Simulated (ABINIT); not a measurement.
# AgBr (F-43m): a self-consistent loop beyond G0W0, cycle by cycle, part 3 of 3

Aim: iterate the self-energy on AgBr (F-43m) and follow the gap from cycle to cycle.

ABINIT 10.8.3; LDA and many-body steps on it, plane waves. Known limits of the many-body steps: not at the basis limit; d shell near the gap, gap tends to lie low; no spin-orbit coupling; coarse k mesh.

So far. Step 10 (evGW, cycle 1): Against G0W0 in ABINIT (4×4×4 mesh, 69 bands, screening to 106.1 eV, Godby-Needs plasmon pole), the gap moves by +0.698 eV. Step 13 (evGW, cycle 2): Against the cycle before, the gap moves by +0.092 eV.

## 15. Screening, 4×4×4 mesh, 69 bands, screening to 106.1 eV

This step: RPA screening on LDA from quasiparticle energies, plane waves, norm-conserving pseudopotentials.

run.abi

```
acell 3*1.0 Angstrom
rprim 
  -0.000000000000 3.119896340000 3.119896340000
  3.119896340000 -0.000000000000 3.119896340000
  3.119896340000 3.119896340000 -0.000000000000
ntypat 2
znucl 47 35
natom 2
typat 1 2
xred 
  0.000000000000 0.000000000000 0.000000000000
  0.750000000000 0.750000000000 0.750000000000
pp_dirpath "pseudos"
pseudos "Ag.upf, Br.upf"
ecut 39
ngkpt 4 4 4
nshiftk 1
shiftk 0 0 0
kptopt 1
chksymbreak 0
istwfk *1
occopt 1
irdwfk 1
optdriver 3
nband 69
ecuteps 3.9
inclvkb 2
awtr 1
symchi 1
irdqps 1
gwcalctyp 10
nqptdm 7
qptdm 
  0.2500000000 0.0000000000 0.0000000000
  0.5000000000 0.0000000000 0.0000000000
  0.2500000000 0.2500000000 0.0000000000
  0.5000000000 0.2500000000 0.0000000000
  -0.2500000000 0.2500000000 0.0000000000
  0.5000000000 0.5000000000 0.0000000000
  -0.2500000000 0.5000000000 0.2500000000
indata_prefix "in"
outdata_prefix "out"
tmpdata_prefix "tmp"
```

mrgscr.stdin

```
2
merged
q0_SCR
out_SCR
1
```

Command:

```console
> OMP_NUM_THREADS=1 mpirun -n 8 abinit run.abi > log; mrgscr < mrgscr.stdin
```

Numbers of over 12 decimals in the logs are rounded to 6 here.

The program printed:

```text
.Version 10.8.3 of ABINIT. v10.8.2 released Aug 2026.

 Symmetries : space group F-4 3 m (#216); Bravais cF (face-center cubic)
[... echo of the input left out ...]
== DATASET  1 ==================================================================
-   mpi_nproc: 8, omp_nthreads: 1 (-1 if OMP is not activated)

--- !DatasetInfo
iteration_state: {dtset: 1, }
dimensions: {natom: 2, nkpt: 8, mband: 69, nsppol: 1, nspinor: 1, nspden: 1, mpw: 4801, }
cutoff_energies: {ecut:  39.0, pawecutdg:  -1.0, }
[...]
q-point number  1        q = ( 0.250000, 0.000000, 0.000000) [r.l.u.]
--------------------------------------------------------------------------------
[... chi0 elements left out ...]
  Average fulfillment of the sum rule on Im[epsilon] for q-point    2 :     72.04  [%]

--------------------------------------------------------------------------------
  q-point number  2        q = ( 0.500000, 0.000000, 0.000000) [r.l.u.]
--------------------------------------------------------------------------------
[... chi0 elements left out ...]
  Average fulfillment of the sum rule on Im[epsilon] for q-point    3 :     63.02  [%]

 [... 5 further q-points ...]
```

Wall time 10 s (8 MPI ranks of Arm Neoverse V1, shared host); peak memory 1.3 GiB; 82 s of CPU time.

Numbers from this step:

* plasma frequency: 24.30 eV
* plane waves in the screening matrix: 169

This screening reads the quasiparticle levels of the cycle before.

## 16. evGW, cycle 3

This step: evGW on LDA, plane waves, norm-conserving pseudopotentials.

Edit run.abi of step 15 so:

```diff
@@ -23,12 +23,10 @@
 irdwfk 1
-optdriver 3
+optdriver 4
 nband 69
-ecuteps 3.9
-inclvkb 2
-awtr 1
-symchi 1
-irdqps 1
 gwcalctyp 10
-nqptdm 7
-qptdm 
+ecutsigx 39
+symsigma 1
+nkptgw 8
+kptgw 
+  0.0000000000 0.0000000000 0.0000000000
   0.2500000000 0.0000000000 0.0000000000
@@ -40,2 +38,15 @@
   -0.2500000000 0.5000000000 0.2500000000
+bdgw 
+  6 20
+  6 20
+  6 20
+  6 20
+  6 20
+  6 20
+  6 20
+  6 20
+ecuteps 3.9
+irdscr 1
+ppmodel 1
+irdqps 1
 indata_prefix "in"
```

Command:

```console
> OMP_NUM_THREADS=1 mpirun -n 8 abinit run.abi > log
```

The program printed:

```text
.Version 10.8.3 of ABINIT. v10.8.2 released Aug 2026.

 Symmetries : space group F-4 3 m (#216); Bravais cF (face-center cubic)
[... echo of the input left out ...]
== DATASET  1 ==================================================================
-   mpi_nproc: 8, omp_nthreads: 1 (-1 if OMP is not activated)

--- !DatasetInfo
iteration_state: {dtset: 1, }
dimensions: {natom: 2, nkpt: 8, mband: 69, nsppol: 1, nspinor: 1, nspden: 1, mpw: 4801, }
cutoff_energies: {ecut:  39.0, pawecutdg:  -1.0, }
[...]
.  kptgw no:  3; Maximum DeltaE = (   0.008   0.000) for band index: 15
[...]
.  kptgw no:  7; Maximum DeltaE = (   0.006  -0.000) for band index: 15
.  kptgw no:  8; Maximum DeltaE = (  -0.009   0.001) for band index:  6

== END DATASET(S) ==============================================================
================================================================================

 -outvars: echo values of variables after computation  --------
           etotal      0.0000000000E+00
            nband          69
             nkpt           8
          spgroup         216
 [... the other variables as echoed above ...]

 Calculation completed.
```

The job ended after 49 s (8 MPI ranks; peak memory 3 GiB).

This step gave:

- quasiparticle gap on the mesh: 2.866 eV
- gap of the density functional on the mesh: 0.7856 eV
- k of the valence top: 0, 0, 0
- k of the conduction bottom: 0, 0, 0
- least direct quasiparticle gap on the computed points: 2.866 eV

Against the cycle before, the gap moves by +0.016 eV.

## 17. Screening, 4×4×4 mesh, 69 bands, screening to 106.1 eV

This step: RPA screening on LDA, plane waves, norm-conserving pseudopotentials.

run.abi

```
acell 3*1.0 Angstrom
rprim 
  -0.000000000000 3.119896340000 3.119896340000
  3.119896340000 -0.000000000000 3.119896340000
  3.119896340000 3.119896340000 -0.000000000000
ntypat 2
znucl 47 35
natom 2
typat 1 2
xred 
  0.000000000000 0.000000000000 0.000000000000
  0.750000000000 0.750000000000 0.750000000000
pp_dirpath "pseudos"
pseudos "Ag.upf, Br.upf"
ecut 39
ngkpt 4 4 4
nshiftk 1
shiftk 0 0 0
kptopt 1
chksymbreak 0
istwfk *1
occopt 1
irdwfk 1
optdriver 3
nband 69
ecuteps 3.9
inclvkb 2
awtr 1
symchi 1
gwcalctyp 10
mbpt_sciss 2.366 eV
nqptdm 1
qptdm 
  0 0 0
indata_prefix "in"
outdata_prefix "out"
tmpdata_prefix "tmp"
```

The program printed:

```text
.Version 10.8.3 of ABINIT. v10.8.2 released Aug 2026.

 Symmetries : space group F-4 3 m (#216); Bravais cF (face-center cubic)
[... echo of the input left out ...]
== DATASET  1 ==================================================================
-   mpi_nproc: 8, omp_nthreads: 1 (-1 if OMP is not activated)

--- !DatasetInfo
iteration_state: {dtset: 1, }
dimensions: {natom: 2, nkpt: 8, mband: 69, nsppol: 1, nspinor: 1, nspden: 1, mpw: 4801, }
cutoff_energies: {ecut:  39.0, pawecutdg:  -1.0, }
[...]
[... chi0 elements left out ...]
 For q-point:  0.000010 0.000020 0.000030
  dielectric constant =   5.0667
  dielectric constant without local fields =   5.4329

  Average fulfillment of the sum rule on Im[epsilon] for q-point    1 :     53.31  [%]
[... wings left out ...]
== END DATASET(S) ==============================================================
================================================================================

 -outvars: echo values of variables after computation  --------
           etotal      0.0000000000E+00
            nband          69
             nkpt           8
          spgroup         216
 [... the other variables as echoed above ...]

 Calculation completed.
```

The job ended after 4 s (8 MPI ranks; peak memory 1.1 GiB; 32 s of CPU time).

This step gave:

- ε∞ with local fields, on this mesh, along the program's q direction: 5.067
- the same without local fields: 5.433
- plasma frequency: 24.30 eV
- plane waves in the screening matrix: 169

This screening uses the functional's bands under a rigid shift, the mean opening of the cycle before.

## 18. Screening, 4×4×4 mesh, 69 bands, screening to 106.1 eV

This step: RPA screening on LDA from quasiparticle energies, plane waves, norm-conserving pseudopotentials.

Edit run.abi of step 17 so:

```diff
@@ -29,7 +29,13 @@
 symchi 1
+irdqps 1
 gwcalctyp 10
-mbpt_sciss 2.366 eV
-nqptdm 1
+nqptdm 7
 qptdm 
-  0 0 0
+  0.2500000000 0.0000000000 0.0000000000
+  0.5000000000 0.0000000000 0.0000000000
+  0.2500000000 0.2500000000 0.0000000000
+  0.5000000000 0.2500000000 0.0000000000
+  -0.2500000000 0.2500000000 0.0000000000
+  0.5000000000 0.5000000000 0.0000000000
+  -0.2500000000 0.5000000000 0.2500000000
 indata_prefix "in"
```

mrgscr.stdin is that of step 15.

Command:

```console
> OMP_NUM_THREADS=1 mpirun -n 8 abinit run.abi > log; mrgscr < mrgscr.stdin
```

The program printed:

```text
.Version 10.8.3 of ABINIT. v10.8.2 released Aug 2026.

 Symmetries : space group F-4 3 m (#216); Bravais cF (face-center cubic)
[... echo of the input left out ...]
== DATASET  1 ==================================================================
-   mpi_nproc: 8, omp_nthreads: 1 (-1 if OMP is not activated)

--- !DatasetInfo
iteration_state: {dtset: 1, }
dimensions: {natom: 2, nkpt: 8, mband: 69, nsppol: 1, nspinor: 1, nspden: 1, mpw: 4801, }
cutoff_energies: {ecut:  39.0, pawecutdg:  -1.0, }
[...]
q-point number  1        q = ( 0.250000, 0.000000, 0.000000) [r.l.u.]
--------------------------------------------------------------------------------
[... chi0 elements left out ...]
  Average fulfillment of the sum rule on Im[epsilon] for q-point    2 :     72.10  [%]

--------------------------------------------------------------------------------
  q-point number  2        q = ( 0.500000, 0.000000, 0.000000) [r.l.u.]
--------------------------------------------------------------------------------
[... chi0 elements left out ...]
  Average fulfillment of the sum rule on Im[epsilon] for q-point    3 :     63.06  [%]

 [... 5 further q-points ...]
```

Elapsed: 10 s, on 8 MPI ranks; peak memory 1.3 GiB.

Numbers from this step:

```yaml
plasma_frequency: 24.30 eV
plane_waves_in_the_screening_matrix: 169
```

This screening reads the quasiparticle levels of the cycle before.

## 19. evGW, cycle 4

This step: evGW on LDA, plane waves, norm-conserving pseudopotentials.

Edit run.abi of step 18 so:

```diff
@@ -23,12 +23,10 @@
 irdwfk 1
-optdriver 3
+optdriver 4
 nband 69
-ecuteps 3.9
-inclvkb 2
-awtr 1
-symchi 1
-irdqps 1
 gwcalctyp 10
-nqptdm 7
-qptdm 
+ecutsigx 39
+symsigma 1
+nkptgw 8
+kptgw 
+  0.0000000000 0.0000000000 0.0000000000
   0.2500000000 0.0000000000 0.0000000000
@@ -40,2 +38,15 @@
   -0.2500000000 0.5000000000 0.2500000000
+bdgw 
+  6 20
+  6 20
+  6 20
+  6 20
+  6 20
+  6 20
+  6 20
+  6 20
+ecuteps 3.9
+irdscr 1
+ppmodel 1
+irdqps 1
 indata_prefix "in"
```

Command:

```console
> OMP_NUM_THREADS=1 mpirun -n 8 abinit run.abi > log
```

The program printed:

```text
.Version 10.8.3 of ABINIT. v10.8.2 released Aug 2026.

 Symmetries : space group F-4 3 m (#216); Bravais cF (face-center cubic)
[... echo of the input left out ...]
== DATASET  1 ==================================================================
-   mpi_nproc: 8, omp_nthreads: 1 (-1 if OMP is not activated)

--- !DatasetInfo
iteration_state: {dtset: 1, }
dimensions: {natom: 2, nkpt: 8, mband: 69, nsppol: 1, nspinor: 1, nspden: 1, mpw: 4801, }
cutoff_energies: {ecut:  39.0, pawecutdg:  -1.0, }
[...]
.  kptgw no:  3; Maximum DeltaE = (  -0.000  -0.000) for band index:  6
[...]
.  kptgw no:  7; Maximum DeltaE = (   0.004   0.000) for band index:  4
.  kptgw no:  8; Maximum DeltaE = (  -0.003  -0.000) for band index:  6

== END DATASET(S) ==============================================================
================================================================================

 -outvars: echo values of variables after computation  --------
           etotal      0.0000000000E+00
            nband          69
             nkpt           8
          spgroup         216
 [... the other variables as echoed above ...]

 Calculation completed.
```

Elapsed: 51 s, on 8 MPI ranks; peak memory 3 GiB; 6.7 min of CPU time.

This step gave:

```yaml
quasiparticle_gap_on_the_mesh: 2.87 eV
gap_of_the_density_functional_on_the_mesh: 0.7856 eV
k_of_the_valence_top: 0, 0, 0
k_of_the_conduction_bottom: 0, 0, 0
least_direct_quasiparticle_gap_on_the_computed_points: 2.87 eV
```

Against the cycle before, the gap moves by +0.004 eV.

## 20. Side by side

Times are wall times on 8 MPI ranks of Arm Neoverse V1, shared host, good to a factor of about two. A run's time includes the screening step that it read.

```tsv
run	mesh	bands	screening cutoff (eV)	DFT gap (eV)	gap on the mesh (eV)	direct (eV)	ε∞ used	time
G0W0	4×4×4	69	106.1	0.786	2.060	2.060	10.80	15 s
evGW0, cycle 1	4×4×4	69	106.1	0.786	2.373	2.373	10.80	61 s
evGW0, cycle 2	4×4×4	69	106.1	0.786	2.293	2.293	10.80	61 s
evGW0, cycle 3	4×4×4	69	106.1	0.786	2.295	2.295	10.80	61 s
evGW, cycle 1	4×4×4	69	106.1	0.786	2.758	2.758	5.65	64 s
evGW, cycle 2	4×4×4	69	106.1	0.786	2.850	2.850	5.16	64 s
evGW, cycle 3	4×4×4	69	106.1	0.786	2.866	2.866	5.08	64 s
evGW, cycle 4	4×4×4	69	106.1	0.786	2.870	2.870	5.07	65 s
```

## 21. What came out

| Quantity | Value |
| --- | --- |
| G0W0 | 2.060 eV |
| evGW0, cycle 1 | 2.373 eV |
| evGW0, cycle 2 | 2.293 eV |
| evGW0, cycle 3 | 2.295 eV |
| evGW, cycle 1 | 2.758 eV |
| evGW, cycle 2 | 2.850 eV |
| evGW, cycle 3 | 2.866 eV |
| evGW, cycle 4 | 2.870 eV |
| known limits | not at the basis limit; d shell near the gap, gap tends to lie low; no spin-orbit coupling; coarse k mesh |

What this shows: Only the bands that the input lists are updated; the others, empty or deep, keep the functional's energies or take a rigid shift. The evGW loop starts from the last levels of evGW0, so its cycles and time come on top of those. evGW0 ends at 2.29 eV, +0.24 eV from G0W0, after 3 cycles that took 2.5 min beside the first screening; the last moved the gap by 0.002 eV. evGW ends at 2.87 eV, +0.81 eV from G0W0, after 4 cycles that took 4.3 min beside the first screening; the last moved the gap by 0.004 eV. The first cycle of evGW0 takes the full correction, without the factor Z, so it overshoots the one-shot value. Bands and cutoff are finite, so the gap is not at the basis limit. The miss can reach some tenths of an eV and take either sign; the mesh is an error of its own. The 4×4×4 mesh is coarse for this cell, which bears on the long-range parts of exchange and screening. In the updated screening the q = 0 part is built from Kohn-Sham bands under a rigid shift, the other q from the quasiparticle levels. A d shell, filled or nearly so, lies near the gap. One-shot GW converges very slowly in bands there, not always from below, and on a semilocal start the gap tends to come out low; starts rich in exact exchange can overshoot instead. The many-body steps are scalar-relativistic: spin-orbit coupling is not in them.

[Paths, hosts, dates, memory and timing lines, banners, echoed tables and standing remarks are left out of the program output.]

[Logs are printed without paths, hosts, clocks, repeated set-up lines and the standing remarks that a program may print on its own settings, such as how far it seeks lower states.]

[Runs of the session that timed out or met a known fault of the program may be left out.]

[Hosts, paths, dates, database ids (printed as entryN), source tags and the programs' standing remarks are cut or masked in the printed files.]

[G0W0 gaps are taken among the corrected bands and points alone; a level outside them can change the order at an edge.]

[Where the unnamed code stands beside ABINIT at settings called matched, ABINIT's density can come from a denser mesh and the files from another edition; pairs whose starting gaps differed by over 0.03 eV were left out, so agreement reads better than it is.]
